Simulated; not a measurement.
# TeWSe (model structure): second-harmonic generation and kin

Aim: the second-order susceptibility of TeWSe (model structure), which has no centre of inversion. The cell was made here by substitution or stacking, whether or not such a phase is known.

Calculated with an electronic-structure code; DFT, PBE, plane-wave PAW, default files, scalar-relativistic, independent-particle optical response without local fields.

Most raw output is cut from this account.

### Step 1. Set-up

The cell holds 3 atoms: 1 W, 1 Te and 1 Se. Cell: a = 3.429 Å, b = 3.429 Å, c = 30.708 Å, α = 90.0°, β = 90.0°, γ = 120.0°. The Te of the upper face replaced by Se in a single layer of Te2W. Vacuum lies along c. The height across the vacuum is the one that the program set for its solve, not the one typed.

Coordinates:

```cif
data_structure
_symmetry_space_group_name_H-M 'P 1'
_symmetry_Int_Tables_number 1
_cell_length_a 3.4289
_cell_length_b 3.4289
_cell_length_c 30.7078
_cell_angle_alpha 90.000
_cell_angle_beta 90.000
_cell_angle_gamma 120.000
_cell_volume 312.67
loop_
_atom_site_label
_atom_site_type_symbol
_atom_site_fract_x
_atom_site_fract_y
_atom_site_fract_z
_atom_site_occupancy
W1 W 0.66667 0.33333 0.31892 1
Te2 Te 0.00000 0.00000 0.26268 1
Se3 Se 0.00000 0.00000 0.37516 1
```

### Step 2. Relaxation

The structure was built or cut out here, so it is relaxed before any spectrum is computed.

This step: DFT, PBE, plane-wave PAW, default files, scalar-relativistic, relaxation.

Input file input.yaml:

```yaml
crystal:
  lattice:
    - [3.42890191, 0.0, 0.0]
    - [-1.71445096, 2.96951616, 0.0]
    - [0.0, 0.0, 19.58657358]
  atoms:
    - { symbol: W, position: [0.66666667, 0.33333333, 0.5] }
    - { symbol: Te, position: [0.0, 0.0, 0.41182941] }
    - { symbol: Se, position: [0.0, 0.0, 0.58817059] }
  periodic: [true, true, false]
kpoints:
  mp_grid: { grid: [8, 8, 1] }
scf:
  occupations: { method: fermi_dirac, width: 0.05 }
hamiltonian:
  xc: pbe
  pseudopotentials: { kind: paw }
output:
  forces: true
  stress: true
relax:
  f_tol: 0.02
  max_steps: 50
  cell: {}
```

Command:

```bash
$ dft run input.yaml --threads 4 --pin off --max-ram 8192MiB --backend cpu --events-out ev --progress --plain --runs-dir out
```

Wall time 18 s (4 threads of Intel Xeon Platinum 8259CL at 2.50GHz (Skylake/Cascade Lake), shared host); peak memory 0.7 GiB.

With the open boundary the program solves in a cell lengthened to 30.7 Å along the normal; volumes below are of that cell.

Relaxation path:

| step | energy less that of the first step (eV) | largest force component (eV/Å) | volume (Å³) |
| --- | --- | --- | --- |
| 1 | 0.0000 | 3.3019 | 312.67 |
| 2 | 0.1135 | 3.4396 | 314.77 |
| 3 | -0.1990 | 0.5620 | 315.23 |
| 4 | -0.2113 | 0.1511 | 315.93 |
| 5 | -0.2124 | 0.0513 | 313.76 |
| 6 | -0.2125 | 0.0004 | 314.21 |
| 7* | -0.2125 | 0.0004 | 314.21 |

Relaxation steps marked * repeat the geometry before them on a plane-wave basis chosen anew for their cell, so energy and pressure can jump there. Relaxation step 2 was tried and not accepted.

The run keeps the 6 symmetry operations that it works with, so distortions that break them were not tested.

```
cell as run  before  after  change
      a (Å)   3.429  3.437  +0.2 %
      b (Å)   3.429  3.437  +0.2 %
```

The atoms that moved most (Å, along periodic axes as changes of fractional coordinates times the final cell, across vacuum about the mean position):

```
atom     dx     dy      dz  length
  W1  0.000  0.000   0.083   0.083
 Te2  0.000  0.000  -0.063   0.063
 Se3  0.000  0.000  -0.020   0.020
```

The relaxed structure:

```xyz
3
Lattice="3.4373 0.0000 0.0000 -1.7187 2.9768 0.0000 0.0000 0.0000 30.7078" Properties=species:S:1:pos:R:3
W     1.7187    0.9923    9.8762
Te    0.0000    0.0000    8.0037
Se    0.0000    0.0000   11.4999
```

The relaxation ends with a largest force component of 3.8e-4 eV/Å.

### Step 3. Ground state and bands

The self-consistent density comes first; it also tells whether there is a gap, which decides the occupations and the need for a Drude term.

This step: DFT, PBE, plane-wave PAW, default files, scalar-relativistic, ground state.

Input file input.yaml:

```yaml
crystal:
  lattice:
    - [3.4373363471, 2.9e-09, 0.0]
    - [-1.7186681761, 2.9768205965, 0.0]
    - [0.0, 0.0, 30.7078389945]
  atoms:
    - { symbol: W, position: [0.6666666667, 0.3333333333, 0.3216197213] }
    - { symbol: Te, position: [0.0, 0.0, 0.2606399228] }
    - { symbol: Se, position: [0.0, 0.0, 0.3744947656] }
  periodic: [true, true, false]
kpoints:
  mp_grid: { grid: [8, 8, 1] }
  band_path:
    path:
      - [0.0, 0.0, 0.0]
      - [0.5, 0.0, 0.0]
      - [0.33333333, 0.33333333, 0.0]
      - [0.0, 0.0, 0.0]
    npoints: 20
scf:
  occupations: { method: fermi_dirac, width: 0.05 }
  n_extra_bands: 7
hamiltonian:
  xc: pbe
  pseudopotentials: { kind: paw }
output:
  forces: true
  stress: true
  populations: true
  write_bands: true
  write_density: true
  write_potential: true
  elf: true
  volumetric_format: npy
```

It took 8.6 s on 4 threads; peak memory 0.84 GiB.

Read-outs, printed or worked out from the files:

| Property | Result |
| --- | --- |
| free energy | -22834.7061 eV |
| Fermi energy | -4.243 eV |
| gap by band count | 1.651 eV |
| electrons | 46 |
| symmetry operations | 6 |
| gap on the path | 1.350 eV |
| least direct gap on the path | 1.350 eV |

There is a gap, 1.35 eV on the path.

### Step 4. Spectrum

With the density converged, the vertical transitions are summed over the zone.

This step: DFT, PBE, plane-wave PAW, default files, scalar-relativistic, independent-particle optical response without local fields.

input.yaml, the sections that differ from step 3:

```yaml
kpoints:
  mp_grid: { grid: [8, 8, 1] }
scf:
  occupations: { method: fixed }
output:
  optics:
    e_range: [0, 15]
    de: 0.05
    sigma: 0.15
    nscf_kmesh: { grid: [21, 21, 1] }
    bands: { spectra_wanted_up_to: 15 }
# crystal, hamiltonian: as in step 3
```

It took 86 s on 4 threads; peak memory 1.7 GiB.

This step gave:

* static polarisability along x: 9.006 Å
* onset (0.5 % absorbance, or the direct gap if higher): 1.350 eV
* strongest absorbance peak: 3.756 eV
* peak absorbance: 21.45 %
* least direct gap on the mesh: 1.350 eV
* bands summed: 84
* spectra valid up to: 22.52 eV
* program's estimate of the k-sum error in Im epsilon: 0.96 %
* electrons in the f-sum: 26.51

The absorbance of the free sheet, E ∥ x or y has structure finer than the step of the table below, so its rows give means over 0.25 eV, whole bins alone (the curve runs from 0 to 15 eV). Peaks (eV: height): 2.150: 13.9, 3.050: 20.6, 3.750: 21.4, 4.500: 19.5, 5.650: 18.7, 9.150: 14.4.

Table of absorbance of the free sheet, E ∥ x or y by photon energy; means over each step:

| photon energy (eV) | absorbance of the free sheet, E ∥ x or y (%) |
| --- | --- |
| 0.75 | 0 |
| 1.00 | 0.0146 |
| 1.25 | 1.00 |
| 1.50 | 3.74 |
| 1.75 | 4.85 |
| 2.00 | 10.4 |
| 2.25 | 13.3 |
| 2.50 | 11.5 |
| 2.75 | 14.9 |
| 3.00 | 19.6 |
| 3.25 | 17.9 |
| 3.50 | 19.8 |
| 3.75 | 21.1 |
| 4.00 | 17.1 |
| 4.25 | 15.2 |
| 4.50 | 18.9 |
| 4.75 | 18.3 |
| 5.00 | 15.7 |
| 5.25 | 14.3 |
| 5.50 | 16.3 |
| 5.75 | 18.0 |
| 6.00 | 17.6 |
| 6.25 | 10.7 |
| 6.50 | 8.53 |
| 6.75 | 9.72 |
| 7.00 | 10.4 |
| 7.25 | 10.6 |
| 7.50 | 8.88 |
| 7.75 | 9.77 |
| 8.00 | 10.5 |
| 8.25 | 11.9 |
| 8.50 | 12.0 |
| 8.75 | 11.8 |
| 9.00 | 13.4 |
| 9.25 | 14.2 |
| 9.50 | 13.1 |
| 9.75 | 12.6 |
| 10.00 | 12.5 |
| 10.25 | 11.8 |
| 10.50 | 11.3 |
| 10.75 | 9.98 |
| 11.00 | 9.47 |
| 11.25 | 9.32 |
| 11.50 | 9.23 |
| 11.75 | 8.72 |
| 12.00 | 7.95 |
| 12.25 | 7.28 |
| 12.50 | 6.99 |
| 12.75 | 7.44 |
| 13.00 | 7.76 |
| 13.25 | 6.70 |
| 13.50 | 6.11 |
| 13.75 | 5.78 |
| 14.00 | 5.51 |
| 14.25 | 5.87 |
| 14.50 | 5.96 |
| 14.75 | 5.58 |

### Step 5. Second-order susceptibility

Perturbation theory gives the static χ(2) as a third derivative of the energy, with local fields and without empty bands; it vanishes with a centre of inversion.

This step: DFT, PBE, plane-wave PAW, default files, scalar-relativistic, static second-order response by perturbation theory.

input.yaml: that of step 4 with these lines changed.

```diff
@@ -17,8 +17,3 @@
   pseudopotentials: { kind: paw }
-output:
-  optics:
-    e_range: [0, 15]
-    de: 0.05
-    sigma: 0.15
-    nscf_kmesh: { grid: [21, 21, 1] }
-    bands: { spectra_wanted_up_to: 15 }
+dielectric:
+  raman: true
```

Run time: 19 min. Hardware: 4 threads; peak memory 3.5 GiB; 58 min of CPU time.

Numbers from this step:

```
largest chi(2) component at low energy : 4.090 nm pm/V
```

Static second-order susceptibility; symmetry ties some of these components together, cell value times cell height. Chi2, by row:

```
component  χ(2) (nm·pm/V)
      xxy            4.09
      xxz            1.74
      yyy           -4.09
      yyz            1.74
      zzz            0.11
```

### Step 6. Outcome

```yaml
gap_on_the_path: 1.35 eV
least_direct_gap_on_the_path: 1.35 eV
static_polarisability_along_x: 9.01 Å
onset_0p5_absorbance_or_the_direct_gap_if_higher: 1.35 eV
strongest_absorbance_peak: 3.76 eV
peak_absorbance: 21.4 %
largest_chi_2_component_at_low_energy_second_order_susceptibility: 4.09 nm pm/V
```

**Reading.** The largest component at low energy is 4.09 nm pm/V. In the base spectrum excitons and phonon-assisted transitions are missing, and so are local fields; PBE gaps are as a rule too small, which pulls the onset down and the polarisability up. In the base run ε includes the program's bounded estimate of what the bands above those summed add. Spin-orbit coupling is left out although heavy atoms are present. In the base run the cell is 30.7 Å high, and the in-plane polarisability is (ε − 1) times that height over 4π; a run in another cell uses its own height.

[Logs are printed without paths, hosts, clocks, repeated set-up lines and the standing remarks that a program may print on its own settings, such as how far it seeks lower states.]

[Hosts, paths, dates, database ids (printed as entryN), source tags and the programs' standing remarks are cut or masked in the printed files.]
